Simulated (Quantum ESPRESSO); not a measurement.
# Strain and the band edges of CaC2

What does a small strain do to the gap and valleys of CaC2? The cell was relaxed beforehand at this level; its volume lies 8.4 % under that of the starting entry.

Main program and level: Quantum ESPRESSO 7.5; DFT LDA, scalar-relativistic, plane waves, PseudoDojo norm-conserving pseudopotentials.

Report form: the programs' logs are mostly left out.

## (1) The starting structure

The structure is trigonal, space group R-3m (No. 166). The conventional cell has a = 3.769 Å, b = 3.769 Å, c = 11.566 Å, α = 90.00°, β = 90.00°, γ = 120.00°. Nearest to Ca lie 6 C at 2.54 Å. Nearest to C lie 1 C at 1.25 Å and 3 Ca at 2.54 Å. Farther neighbours are not listed.

## (2) Ground state

The self-consistent density of the unstrained cell, on which its band runs build.

The input, scf.in:

```
&control
   calculation = 'scf'
   prefix = 'x'
   outdir = './tmp'
   pseudo_dir = './pseudo'
   tprnfor = .true.
   tstress = .true.
/
&system
   ibrav = 0
   nat = 3
   ntyp = 2
   ecutwfc = 82.0
   occupations = 'fixed'
   nbnd = 11
/
&electrons
   conv_thr = 1.0d-12
   mixing_beta = 0.7
   electron_maxstep = 100
/
ATOMIC_SPECIES
 Ca     40.0780  Ca.upf
 C      12.0110  C.upf
CELL_PARAMETERS angstrom
     1.884351770    1.087931001    3.855343694
    -1.884351770    1.087931001    3.855343694
     0.000000000   -2.175862003    3.855343694
ATOMIC_POSITIONS crystal
 Ca     0.000000000   0.000000000   0.000000000
 C      0.553925699   0.553925699   0.553925699
 C      0.446074301   0.446074301   0.446074301
K_POINTS automatic
 6 6 6 0 0 0
```

Launch:

```
OMP_NUM_THREADS=1 mpirun -n 4 pw.x -nk 4 -in scf.in > scf.out
```

The job ended after 15 s (4 MPI ranks of Arm Neoverse V1, shared host; peak memory 0.08 GiB).

Numbers from this step:

```
free energy                  : -1380.2763 eV
energy per atom              : -460.0921 eV
volume per atom              : 15.81 Å³
pressure                     : -0.04100 GPa
gap on the ground-state mesh : 2.393 eV
```

At this level the gap is 2.39 eV on the k-mesh of the self-consistent run, which can miss the band edges.

## (3) Effective masses

Central differences along 13 directions give the curvature at each extremum. Two step lengths are used, which the caption names.

The input, bands.in:

```
&control
  verbosity = 'high'
   calculation = 'bands'
   prefix = 'x'
   outdir = './tmp'
   pseudo_dir = './pseudo'
/
&system
  nbnd = 18
   ibrav = 0
   nat = 3
   ntyp = 2
   ecutwfc = 82.0
   occupations = 'fixed'
/
&electrons
  diago_full_acc = .true.
  diago_thr_init = 1.0d-9
   conv_thr = 1.0d-12
   mixing_beta = 0.7
   electron_maxstep = 100
/
ATOMIC_SPECIES
 Ca     40.0780  Ca.upf
 C      12.0110  C.upf
CELL_PARAMETERS angstrom
     1.884351770    1.087931001    3.855343694
    -1.884351770    1.087931001    3.855343694
     0.000000000   -2.175862003    3.855343694
ATOMIC_POSITIONS crystal
 Ca     0.000000000   0.000000000   0.000000000
 C      0.553925699   0.553925699   0.553925699
 C      0.446074301   0.446074301   0.446074301
K_POINTS crystal
 159
   0.000000000 -0.500000000 -0.500000000 1
   0.011996156 -0.511996156 -0.500000000 1
   0.006925984 -0.493074016 -0.513851968 1
   0.024543880 -0.475456120 -0.475456120 1
   0.013379973 -0.503585153 -0.509794820 1
   0.003585153 -0.513379973 -0.490205180 1
   0.025837707 -0.491127419 -0.482644856 1
  -0.008872581 -0.525837707 -0.517355144 1
      [... 151 more points cut here ...]
```

Launch:

```
OMP_NUM_THREADS=1 mpirun -n 4 pw.x -nk 4 -in bands.in > bands.out
```

Run time: 55 s. Hardware: 4 MPI ranks; peak memory 0.08 GiB.

Numbers from this step:

* gap: 2.393 eV
* least direct gap at the extrema: 3.788 eV

Principal masses from central differences at 0.008 and 0.03 1/Å; none where several bands meet, where no mass tensor could be fitted or where the gap at the point is too small for a parabola; 0.04 and 0.08 1/Å away from Γ, extrapolated to zero step, since the plane-wave count jumps with k. Band extrema:

```
      band  point   k1    k2    k3  valleys in the zone  degeneracy  E - E_VBM (eV)  direct gap there (eV)  m1 (m_e)  m2 (m_e)  m3 (m_e)  DOS mass of one valley (m_e)  conductivity mass (m_e)  non-parabolicity (1/eV)
conduction      F    0  -0.5   0.5                    3           1           2.393                  3.837     0.623     0.802      1.11                         0.822                      0.8                        -
conduction      Γ    0     0     0                    1           2           2.881                  3.788         -         -         -                             -                        -                        -
   valence      T  0.5   0.5  -0.5                    1           1               0                  5.716     0.583      1.47      1.47                          1.08                    0.974                        -
```

The refined gap is 2.393 eV, within a few meV of the value on the ground-state mesh.

## (4) Ground state of the strained cell: uniform, +1 %

Uniform scaling of the cell gives the volume potentials and the stiffness against it.

The cell differs from the one that the last finished run ended in (a 4.427 → 4.471 Å, b 4.427 → 4.471 Å, c 4.427 → 4.471 Å).

The input, relax.in:

```
&control
   calculation = 'relax'
   prefix = 'x'
   outdir = './tmp'
   pseudo_dir = './pseudo'
   tprnfor = .true.
   tstress = .true.
   forc_conv_thr = 1.5d-04
   etot_conv_thr = 1.0d-06
   nstep = 40
/
&system
   ibrav = 0
   nat = 3
   ntyp = 2
   ecutwfc = 82.0
   occupations = 'fixed'
   nbnd = 11
/
&electrons
   conv_thr = 1.0d-10
   mixing_beta = 0.7
   electron_maxstep = 100
/
&ions
/
ATOMIC_SPECIES
 Ca     40.0780  Ca.upf
 C      12.0110  C.upf
CELL_PARAMETERS angstrom
     1.903195287    1.098810311    3.893897131
    -1.903195287    1.098810311    3.893897131
     0.000000000   -2.197620623    3.893897131
ATOMIC_POSITIONS crystal
 Ca     0.000000000   0.000000000   0.000000000
 C      0.553925699   0.553925699   0.553925699
 C      0.446074301   0.446074301   0.446074301
K_POINTS automatic
 6 6 6 0 0 0
```

Launch:

```
OMP_NUM_THREADS=1 mpirun -n 4 pw.x -nk 4 -in relax.in > relax.out
```

It took 42 s on 4 MPI ranks; peak memory 0.14 GiB.

Step by step:

```
step  energy less that of the first step (eV)  largest force (eV/Å)
   1                                   0.0000                0.8346
   2                                   0.0195                2.0688
   3                                  -0.0045                0.0313
   4                                  -0.0045                0.0010
```

The relaxed structure:

```
CELL_PARAMETERS angstrom
1.90320 1.09881 3.89390
-1.90320 1.09881 3.89390
0.00000 -2.19762 3.89390
ATOMIC_POSITIONS crystal
Ca 0.00000 0.00000 0.00000
C 0.55347 0.55347 0.55347
C 0.44653 0.44653 0.44653
```

The relaxation ends 1.5 meV an atom lower, with a largest force of 9.5e-4 eV/Å.

## (5) Strained cell: uniform, +1 %

The levels at the band extrema in this cell.

The input, bands.in:

```
&control
  verbosity = 'high'
   calculation = 'bands'
   prefix = 'x'
   outdir = './tmp'
   pseudo_dir = './pseudo'
/
&system
  nbnd = 16
   ibrav = 0
   nat = 3
   ntyp = 2
   ecutwfc = 82.0
   occupations = 'fixed'
/
&electrons
  diago_full_acc = .true.
  diago_thr_init = 1.0d-9
   conv_thr = 1.0d-10
   mixing_beta = 0.7
   electron_maxstep = 100
/
ATOMIC_SPECIES
 Ca     40.0780  Ca.upf
 C      12.0110  C.upf
CELL_PARAMETERS angstrom
     1.903195287    1.098810311    3.893897131
    -1.903195287    1.098810311    3.893897131
     0.000000000   -2.197620623    3.893897131
ATOMIC_POSITIONS crystal
 Ca     0.000000000   0.000000000   0.000000000
 C      0.553471354   0.553471354   0.553471354
 C      0.446528646   0.446528646   0.446528646
K_POINTS crystal
 5
   0.000000000  0.500000000  0.500000000 1
   0.500000000  0.000000000  0.500000000 1
   0.500000000  0.500000000  0.000000000 1
   0.000000000  0.000000000  0.000000000 1
   0.500000000  0.500000000  0.500000000 1
```

Launch:

```
OMP_NUM_THREADS=1 mpirun -n 4 pw.x -nk 4 -in bands.in > bands.out
```

Wall time 3.5 s (4 MPI ranks); peak memory 0.14 GiB; 14 s of CPU time.

From the highest filled level of the list; bands 1 to 9 are filled. Levels at the listed points:

```
 k1   k2   k3  band 7 (eV)  band 8 (eV)  band 9 (eV)  band 10 (eV)  band 11 (eV)  band 12 (eV)
  0  0.5  0.5       -2.235       -1.442       -1.385          2.45          3.92         4.741
0.5    0  0.5       -2.235       -1.442       -1.385          2.45          3.92         4.741
0.5  0.5    0       -2.235       -1.442       -1.385          2.45          3.92         4.741
  0    0    0       -2.718      -0.8619      -0.8619         2.957         2.957         4.186
0.5  0.5  0.5        -1.62        -1.62            0         5.677         5.754         5.958
```

## (6) Ground state of the strained cell: uniform, -1 %

The opposite sign, so that central differences cancel the even orders.

The cell differs from the one that the last finished run ended in (a 4.471 → 4.383 Å, b 4.471 → 4.383 Å, c 4.471 → 4.383 Å).

relax.in: that of step 4 with these lines changed.

```diff
@@ -30,5 +30,5 @@
 CELL_PARAMETERS angstrom
-     1.903195287    1.098810311    3.893897131
-    -1.903195287    1.098810311    3.893897131
-     0.000000000   -2.197620623    3.893897131
+     1.865508252    1.077051691    3.816790257
+    -1.865508252    1.077051691    3.816790257
+     0.000000000   -2.154103383    3.816790257
 ATOMIC_POSITIONS crystal
```

Launch:

```
OMP_NUM_THREADS=1 mpirun -n 4 pw.x -nk 4 -in relax.in > relax.out
```

Elapsed: 31 s, on 4 MPI ranks; peak memory 0.14 GiB; 2.1 min of CPU time.

Step by step:

```
step  energy less that of the first step (eV)  largest force (eV/Å)
   1                                   0.0000                0.8971
   2                                   0.0229                2.0322
   3                                  -0.0046                0.0361
   4                                  -0.0047                0.0012
```

Final coordinates:

```
Ca C
1.0
     1.86551    1.07705    3.81679
    -1.86551    1.07705    3.81679
     0.00000   -2.15410    3.81679
Ca C
1 2
Direct
  0.00000 0.00000 0.00000
  0.55438 0.55438 0.55438
  0.44562 0.44562 0.44562
```

The relaxation ends 1.6 meV an atom lower, with a largest force of 0.0012 eV/Å.

## (7) Strained cell: uniform, -1 %

bands.in: that of step 5 with these lines changed.

```diff
@@ -26,9 +26,9 @@
 CELL_PARAMETERS angstrom
-     1.903195287    1.098810311    3.893897131
-    -1.903195287    1.098810311    3.893897131
-     0.000000000   -2.197620623    3.893897131
+     1.865508252    1.077051691    3.816790257
+    -1.865508252    1.077051691    3.816790257
+     0.000000000   -2.154103383    3.816790257
 ATOMIC_POSITIONS crystal
  Ca     0.000000000   0.000000000   0.000000000
- C      0.553471354   0.553471354   0.553471354
- C      0.446528646   0.446528646   0.446528646
+ C      0.554383752   0.554383752   0.554383752
+ C      0.445616248   0.445616248   0.445616248
 K_POINTS crystal
```

Launch:

```
OMP_NUM_THREADS=1 mpirun -n 4 pw.x -nk 4 -in bands.in > bands.out
```

The job ended after 2.8 s (4 MPI ranks; peak memory 0.14 GiB; 11 s of CPU time).

From the highest filled level of the list; bands 1 to 9 are filled. Levels at the listed points:

```
 k1   k2   k3  band 7 (eV)  band 8 (eV)  band 9 (eV)  band 10 (eV)  band 11 (eV)  band 12 (eV)
  0  0.5  0.5       -2.384       -1.617       -1.505          2.33         3.834         4.802
0.5    0  0.5       -2.384       -1.617       -1.505          2.33         3.834         4.802
0.5  0.5    0       -2.384       -1.617       -1.505          2.33         3.834         4.802
  0    0    0       -2.733       -0.954       -0.954         2.799         2.799         4.199
0.5  0.5  0.5        -1.81        -1.81            0         5.756         5.895         6.078
```

## (8) Ground state of the strained cell: along x, +1 %

A stretch along x gives the potentials and stresses for that axis.

The cell differs from the one that the last finished run ended in (a 4.383 → 4.435 Å, b 4.383 → 4.435 Å, c 4.383 → 4.427 Å, γ 50.4 → 50.8°).

relax.in: that of step 6 with these lines changed.

```diff
@@ -30,5 +30,5 @@
 CELL_PARAMETERS angstrom
-     1.865508252    1.077051691    3.816790257
-    -1.865508252    1.077051691    3.816790257
-     0.000000000   -2.154103383    3.816790257
+     1.903195287    1.087931001    3.855343694
+    -1.903195287    1.087931001    3.855343694
+     0.000000000   -2.175862003    3.855343694
 ATOMIC_POSITIONS crystal
```

Launch:

```
OMP_NUM_THREADS=1 mpirun -n 4 pw.x -nk 4 -in relax.in > relax.out
```

Run time: 1.9 min. Hardware: 4 MPI ranks; peak memory 0.14 GiB; 7.6 min of CPU time.

No atom moved by 0.005 Å in the relaxation.

## (9) Strained cell: along x, +1 %

bands.in: that of step 7 with these lines changed.

```diff
@@ -26,9 +26,9 @@
 CELL_PARAMETERS angstrom
-     1.865508252    1.077051691    3.816790257
-    -1.865508252    1.077051691    3.816790257
-     0.000000000   -2.154103383    3.816790257
+     1.903195287    1.087931001    3.855343694
+    -1.903195287    1.087931001    3.855343694
+     0.000000000   -2.175862003    3.855343694
 ATOMIC_POSITIONS crystal
  Ca     0.000000000   0.000000000   0.000000000
- C      0.554383752   0.554383752   0.554383752
- C      0.445616248   0.445616248   0.445616248
+ C      0.553610488   0.553610488   0.554639832
+ C      0.446389512   0.446389512   0.445360168
 K_POINTS crystal
```

Launch:

```
OMP_NUM_THREADS=1 mpirun -n 4 pw.x -nk 4 -in bands.in > bands.out
```

The job ended after 3.6 s (4 MPI ranks; peak memory 0.14 GiB; 14 s of CPU time).

From the highest filled level of the list; bands 1 to 9 are filled. Levels at the listed points:

```
 k1   k2   k3  band 7 (eV)  band 8 (eV)  band 9 (eV)  band 10 (eV)  band 11 (eV)  band 12 (eV)
  0  0.5  0.5       -2.299       -1.503       -1.443         2.406         3.888          4.75
0.5    0  0.5       -2.299       -1.503       -1.443         2.406         3.888          4.75
0.5  0.5    0       -2.293       -1.524       -1.483         2.413         3.859         4.722
  0    0    0       -2.725      -0.9353      -0.9072         2.851         2.901         4.161
0.5  0.5  0.5       -1.733       -1.704            0         5.653         5.803         5.958
```

## (10) Ground state of the strained cell: along x, -1 %

The same strain reversed: the difference of the two runs gives the linear term.

The cell differs from the one that the last finished run ended in (a 4.435 → 4.419 Å, b 4.435 → 4.419 Å, γ 50.8 → 49.9°).

relax.in: that of step 8 with these lines changed.

```diff
@@ -30,4 +30,4 @@
 CELL_PARAMETERS angstrom
-     1.903195287    1.087931001    3.855343694
-    -1.903195287    1.087931001    3.855343694
+     1.865508252    1.087931001    3.855343694
+    -1.865508252    1.087931001    3.855343694
      0.000000000   -2.175862003    3.855343694
```

Launch:

```
OMP_NUM_THREADS=1 mpirun -n 4 pw.x -nk 4 -in relax.in > relax.out
```

It took 2.1 min on 4 MPI ranks; peak memory 0.14 GiB.

Hardly anything moved in the relaxation; the energy changed by under 0.2 meV an atom.

## (11) Strained cell: along x, -1 %

bands.in: that of step 9 with these lines changed.

```diff
@@ -26,4 +26,4 @@
 CELL_PARAMETERS angstrom
-     1.903195287    1.087931001    3.855343694
-    -1.903195287    1.087931001    3.855343694
+     1.865508252    1.087931001    3.855343694
+    -1.865508252    1.087931001    3.855343694
      0.000000000   -2.175862003    3.855343694
@@ -31,4 +31,4 @@
  Ca     0.000000000   0.000000000   0.000000000
- C      0.553610488   0.553610488   0.554639832
- C      0.446389512   0.446389512   0.445360168
+ C      0.554516070   0.554516070   0.552654836
+ C      0.445483930   0.445483930   0.447345164
 K_POINTS crystal
```

Launch:

```
OMP_NUM_THREADS=1 mpirun -n 4 pw.x -nk 4 -in bands.in > bands.out
```

It took 3.7 s on 4 MPI ranks; peak memory 0.14 GiB; 14 s of CPU time.

From the highest filled level of the list; bands 1 to 9 are filled. Levels at the listed points:

```
 k1   k2   k3  band 7 (eV)  band 8 (eV)  band 9 (eV)  band 10 (eV)  band 11 (eV)  band 12 (eV)
  0  0.5  0.5        -2.32       -1.554       -1.445         2.382         3.866         4.794
0.5    0  0.5        -2.32       -1.554       -1.445         2.382         3.866         4.794
0.5  0.5    0       -2.322       -1.524       -1.403         2.364         3.906          4.82
  0    0    0       -2.727      -0.9072      -0.8763          2.86         2.914         4.224
0.5  0.5  0.5       -1.721       -1.688            0         5.776          5.84         6.027
```

## (12) Ground state of the strained cell: along z, +1 %

A stretch along z gives the potentials and stresses for that axis.

The cell differs from the one that the last finished run ended in (a 4.419 → 4.461 Å, b 4.419 → 4.461 Å, c 4.427 → 4.461 Å, α 50.3 → 50.0°, β 50.3 → 50.0°).

relax.in: that of step 10 with these lines changed.

```diff
@@ -30,5 +30,5 @@
 CELL_PARAMETERS angstrom
-     1.865508252    1.087931001    3.855343694
-    -1.865508252    1.087931001    3.855343694
-     0.000000000   -2.175862003    3.855343694
+     1.884351770    1.087931001    3.893897131
+    -1.884351770    1.087931001    3.893897131
+     0.000000000   -2.175862003    3.893897131
 ATOMIC_POSITIONS crystal
```

Launch:

```
OMP_NUM_THREADS=1 mpirun -n 4 pw.x -nk 4 -in relax.in > relax.out
```

Wall time 39 s (4 MPI ranks); peak memory 0.14 GiB; 2.6 min of CPU time.

The relaxation ends 1.9 meV an atom lower, with a largest force of 0.0014 eV/Å.

## (13) Strained cell: along z, +1 %

bands.in: that of step 11 with these lines changed.

```diff
@@ -26,9 +26,9 @@
 CELL_PARAMETERS angstrom
-     1.865508252    1.087931001    3.855343694
-    -1.865508252    1.087931001    3.855343694
-     0.000000000   -2.175862003    3.855343694
+     1.884351770    1.087931001    3.893897131
+    -1.884351770    1.087931001    3.893897131
+     0.000000000   -2.175862003    3.893897131
 ATOMIC_POSITIONS crystal
  Ca     0.000000000   0.000000000   0.000000000
- C      0.554516070   0.554516070   0.552654836
- C      0.445483930   0.445483930   0.447345164
+ C      0.553417311   0.553417311   0.553417311
+ C      0.446582689   0.446582689   0.446582689
 K_POINTS crystal
```

Launch:

```
OMP_NUM_THREADS=1 mpirun -n 4 pw.x -nk 4 -in bands.in > bands.out
```

It took 3.1 s on 4 MPI ranks; peak memory 0.14 GiB.

From the highest filled level of the list; bands 1 to 9 are filled. Levels at the listed points:

```
 k1   k2   k3  band 7 (eV)  band 8 (eV)  band 9 (eV)  band 10 (eV)  band 11 (eV)  band 12 (eV)
  0  0.5  0.5       -2.258       -1.473       -1.359          2.42         3.923         4.804
0.5    0  0.5       -2.258       -1.473       -1.359          2.42         3.923         4.804
0.5  0.5    0       -2.258       -1.473       -1.359          2.42         3.923         4.804
  0    0    0        -2.72      -0.8314      -0.8314          2.97          2.97         4.249
0.5  0.5  0.5       -1.604       -1.604            0         5.792         5.801         6.027
```

## (14) Ground state of the strained cell: along z, -1 %

The cell differs from the one that the last finished run ended in (a 4.461 → 4.393 Å, b 4.461 → 4.393 Å, c 4.461 → 4.393 Å, α 50.0 → 50.8°, β 50.0 → 50.8°, γ 50.0 → 50.8°).

relax.in: that of step 12 with these lines changed.

```diff
@@ -30,5 +30,5 @@
 CELL_PARAMETERS angstrom
-     1.884351770    1.087931001    3.893897131
-    -1.884351770    1.087931001    3.893897131
-     0.000000000   -2.175862003    3.893897131
+     1.884351770    1.087931001    3.816790257
+    -1.884351770    1.087931001    3.816790257
+     0.000000000   -2.175862003    3.816790257
 ATOMIC_POSITIONS crystal
```

Launch:

```
OMP_NUM_THREADS=1 mpirun -n 4 pw.x -nk 4 -in relax.in > relax.out
```

It took 29 s on 4 MPI ranks; peak memory 0.14 GiB.

The relaxation ends 2.0 meV an atom lower, with a largest force of 0.0015 eV/Å.

(Part 1 of 2 ends here.)

[Launcher and loader lines and one remark on files are left out of these logs.]

[Logs are printed without paths, hosts, clocks, repeated set-up lines and the standing remarks that a program may print on its own settings, such as how far it seeks lower states.]

[Hosts, paths, dates, database ids (printed as entryN), source tags and the programs' standing remarks are cut or masked in the printed files.]
